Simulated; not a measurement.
# A single-molecule junction: 1,4-phenylene with amine ends, between Au (111) faces with adatoms

Wanted: the relaxed junction, T(E), conductance and thermopower.

The experiment to be reproduced. STM break junctions of 1,4-benzenediamine between gold in solution at room temperature and 25 mV gave a most frequent conductance of 0.0064 ± 0.0004 G0 (Venkataraman et al., Nano Lett. (2006), arXiv:cond-mat/0603281).

Calculated with an electronic-structure code; DFT PBE, plane waves, PAW; relaxation of a junction, electrodes held but for their tips, in the first sound run; inputs show where later runs differ.

This is a report of a sequence of runs, with most program output left out.

## (1) The structure

The cell holds 90 atoms: 74 Au, 2 N, 6 C and 8 H. Cell: a = 8.825 Å, b = 8.825 Å, c = 29.061 Å, α = 90.0°, β = 90.0°, γ = 60.0°. Electrodes: Au (111) 3x3 face with an adatom; the apex atoms were set 7.782 Å apart; the free molecule is Nc1ccc(N)cc1. Regions: lower lead, 37 atoms (37 Au); bridge, 16 atoms (2 N, 6 C and 8 H); upper lead, 37 atoms (37 Au). The structure is stacked along c, and the current runs across the ab planes.

## (2) Relaxing the junction

The bridge and the electrodes' tips relax, while 72 atoms stay at the lead's spacing, so that the ends still repeat as a lead.

Input file input.yaml:

```yaml
crystal:
  lattice:
    - [8.8246926292, 0.0, 0.0]
    - [4.4123463146, 7.6424079975, 0.0]
    - [0.0, 0.0, 29.0614331031]
  atoms:
    - { symbol: Au, position: [0.722222222, 0.722222222, 0.0] }
    - { symbol: Au, position: [0.722222222, 0.055555556, 0.0] }
    - { symbol: Au, position: [0.722222222, 0.388888889, 0.0] }
    - { symbol: Au, position: [0.055555556, 0.722222222, 0.0] }
    - { symbol: Au, position: [0.055555556, 0.055555556, 0.0] }
    - { symbol: Au, position: [0.055555556, 0.388888889, 0.0] }
    - { symbol: Au, position: [0.388888889, 0.722222222, 0.0] }
    - { symbol: Au, position: [0.388888889, 0.055555556, 0.0] }
    - { symbol: Au, position: [0.388888889, 0.388888889, 0.0] }
    - { symbol: Au, position: [0.833333333, 0.833333333, 0.082644827] }
    - { symbol: Au, position: [0.833333333, 0.166666667, 0.082644827] }
    - { symbol: Au, position: [0.833333333, 0.5, 0.082644827] }
    - { symbol: Au, position: [0.166666667, 0.833333333, 0.082644827] }
    - { symbol: Au, position: [0.166666667, 0.166666667, 0.082644827] }
    - { symbol: Au, position: [0.166666667, 0.5, 0.082644827] }
    - { symbol: Au, position: [0.5, 0.833333333, 0.082644827] }
    - { symbol: Au, position: [0.5, 0.166666667, 0.082644827] }
    - { symbol: Au, position: [0.5, 0.5, 0.082644827] }
    - { symbol: Au, position: [0.944444444, 0.944444444, 0.165289655] }
    - { symbol: Au, position: [0.944444444, 0.277777778, 0.165289655] }
    - { symbol: Au, position: [0.944444444, 0.611111111, 0.165289655] }
    - { symbol: Au, position: [0.277777778, 0.944444444, 0.165289655] }
    - { symbol: Au, position: [0.277777778, 0.277777778, 0.165289655] }
    - { symbol: Au, position: [0.277777778, 0.611111111, 0.165289655] }
    - { symbol: Au, position: [0.611111111, 0.944444444, 0.165289655] }
    - { symbol: Au, position: [0.611111111, 0.277777778, 0.165289655] }
    - { symbol: Au, position: [0.611111111, 0.611111111, 0.165289655] }
    - { symbol: Au, position: [0.055555556, 0.055555556, 0.247934482] }
    - { symbol: Au, position: [0.055555556, 0.388888889, 0.247934482] }
    - { symbol: Au, position: [0.055555556, 0.722222222, 0.247934482] }
    - { symbol: Au, position: [0.388888889, 0.055555556, 0.247934482] }
    - { symbol: Au, position: [0.388888889, 0.388888889, 0.247934482] }
    - { symbol: Au, position: [0.388888889, 0.722222222, 0.247934482] }
    - { symbol: Au, position: [0.722222222, 0.055555556, 0.247934482] }
    - { symbol: Au, position: [0.722222222, 0.388888889, 0.247934482] }
    - { symbol: Au, position: [0.722222222, 0.722222222, 0.247934482] }
    - { symbol: Au, position: [0.5, 0.5, 0.324794171] }
    - { symbol: "N", position: [0.602628075, 0.294681014, 0.378583829] }
    - { symbol: C, position: [0.55600678, 0.387952084, 0.420014722] }
    - { symbol: C, position: [0.662467299, 0.446760889, 0.439081182] }
    - { symbol: C, position: [0.609271724, 0.553184527, 0.478273878] }
    - { symbol: C, position: [0.443992944, 0.612048127, 0.497340443] }
    - { symbol: C, position: [0.337532371, 0.553239471, 0.478273938] }
    - { symbol: C, position: [0.390727975, 0.446815815, 0.439081245] }
    - { symbol: "N", position: [0.397371772, 0.705319067, 0.538771365] }
    - { symbol: H, position: [0.733783158, 0.223414225, 0.373359101] }
    - { symbol: H, position: [0.542698462, 0.223453186, 0.373359038] }
    - { symbol: H, position: [0.789105886, 0.408769068, 0.423949649] }
    - { symbol: H, position: [0.697951756, 0.591133084, 0.493405301] }
    - { symbol: H, position: [0.210893686, 0.591231424, 0.493405415] }
    - { symbol: H, position: [0.302047897, 0.40886743, 0.42394979] }
    - { symbol: H, position: [0.457301417, 0.776546833, 0.543996142] }
    - { symbol: H, position: [0.266216658, 0.776585777, 0.543996152] }
    - { symbol: Au, position: [0.5, 0.5, 0.592561001] }
    - { symbol: Au, position: [0.277777778, 0.277777778, 0.669420691] }
    - { symbol: Au, position: [0.277777778, 0.611111111, 0.669420691] }
    - { symbol: Au, position: [0.277777778, 0.944444444, 0.669420691] }
    - { symbol: Au, position: [0.611111111, 0.277777778, 0.669420691] }
    - { symbol: Au, position: [0.611111111, 0.611111111, 0.669420691] }
    - { symbol: Au, position: [0.611111111, 0.944444444, 0.669420691] }
    - { symbol: Au, position: [0.944444444, 0.277777778, 0.669420691] }
    - { symbol: Au, position: [0.944444444, 0.611111111, 0.669420691] }
    - { symbol: Au, position: [0.944444444, 0.944444444, 0.669420691] }
    - { symbol: Au, position: [0.388888889, 0.388888889, 0.752065518] }
    - { symbol: Au, position: [0.388888889, 0.722222222, 0.752065518] }
    - { symbol: Au, position: [0.388888889, 0.055555556, 0.752065518] }
    - { symbol: Au, position: [0.722222222, 0.388888889, 0.752065518] }
    - { symbol: Au, position: [0.722222222, 0.722222222, 0.752065518] }
    - { symbol: Au, position: [0.722222222, 0.055555556, 0.752065518] }
    - { symbol: Au, position: [0.055555556, 0.388888889, 0.752065518] }
    - { symbol: Au, position: [0.055555556, 0.722222222, 0.752065518] }
    - { symbol: Au, position: [0.055555556, 0.055555556, 0.752065518] }
    - { symbol: Au, position: [0.5, 0.5, 0.834710345] }
    - { symbol: Au, position: [0.5, 0.833333333, 0.834710345] }
    - { symbol: Au, position: [0.5, 0.166666667, 0.834710345] }
    - { symbol: Au, position: [0.833333333, 0.5, 0.834710345] }
    - { symbol: Au, position: [0.833333333, 0.833333333, 0.834710345] }
    - { symbol: Au, position: [0.833333333, 0.166666667, 0.834710345] }
    - { symbol: Au, position: [0.166666667, 0.5, 0.834710345] }
    - { symbol: Au, position: [0.166666667, 0.833333333, 0.834710345] }
    - { symbol: Au, position: [0.166666667, 0.166666667, 0.834710345] }
    - { symbol: Au, position: [0.611111111, 0.611111111, 0.917355173] }
    - { symbol: Au, position: [0.611111111, 0.944444444, 0.917355173] }
    - { symbol: Au, position: [0.611111111, 0.277777778, 0.917355173] }
    - { symbol: Au, position: [0.944444444, 0.611111111, 0.917355173] }
    - { symbol: Au, position: [0.944444444, 0.944444444, 0.917355173] }
    - { symbol: Au, position: [0.944444444, 0.277777778, 0.917355173] }
    - { symbol: Au, position: [0.277777778, 0.611111111, 0.917355173] }
    - { symbol: Au, position: [0.277777778, 0.944444444, 0.917355173] }
    - { symbol: Au, position: [0.277777778, 0.277777778, 0.917355173] }
kpoints:
  mp_grid: { grid: [2, 2, 1] }
scf:
  occupations: { method: fermi_dirac, width: 0.1 }
hamiltonian:
  xc: pbe
relax:
  constraints:
    - { sites: [0, 1, 2, 3, 4, 5, 6, 7, 8, 9, 10, 11, 12, 13, 14, 15, 16, 17, 18, 19, 20, 21, 22, 23, 24, 25, 26, 27, 28, 29, 30, 31, 32, 33, 34, 35, 54, 55, 56, 57, 58, 59, 60, 61, 62, 63, 64, 65, 66, 67, 68, 69, 70, 71, 72, 73, 74, 75, 76, 77, 78, 79, 80, 81, 82, 83, 84, 85, 86, 87, 88, 89] }
  f_tol: 0.05
  max_steps: 35
```

The run is started by

```bash
$ dft run input.yaml --threads 16 --pin off --max-ram 61440MiB --backend cuda --events-out ev --progress --plain --runs-dir out
```

Wall time 11 s (1 × NVIDIA GB200 with 16 threads of Arm Neoverse V2, shared host); peak memory 1.9 GiB; 33 s of CPU time.

Relaxation path:

```
step  energy less that of the first step (eV)  largest force component (eV/Å)
   1                                   0.0000                          1.2678
   2                                  -0.1677                          0.7931
   3                                  -0.2372                          0.2162
   4                                  -0.2392                          0.1224
   5                                  -0.2440                          0.1293
   6                                  -0.2448                          0.0367
   7                                  -0.2448                          0.0367
```

The atoms that moved most (Å):

```
atom      dx      dy      dz  length
Au37   0.000   0.094  -0.124   0.155
Au54   0.000  -0.094   0.124   0.155
 N45   0.000  -0.078   0.057   0.097
 N38   0.000   0.078  -0.057   0.097
 H46  -0.011   0.056  -0.073   0.092
 H53   0.011  -0.056   0.073   0.092
 H47   0.012   0.056  -0.073   0.092
 H52  -0.012  -0.056   0.073   0.092
```

Numbers from this step:

```
energy at zero smearing : -975442.7312 eV
```

The largest force component on a free atom ends at 0.037 eV/Å, under the limit of 0.05. The apex atoms end 8.03 Å apart, and their nearest bridge atoms lie at 2.27 Å (Au–N) and 2.27 Å (Au–N).

[end of part 1 of 3]

[Logs are printed without paths, hosts, clocks, repeated set-up lines and the standing remarks that a program may print on its own settings, such as how far it seeks lower states.]

[Hosts, paths, dates, database ids (printed as entryN), source tags and the programs' standing remarks are cut or masked in the printed files.]
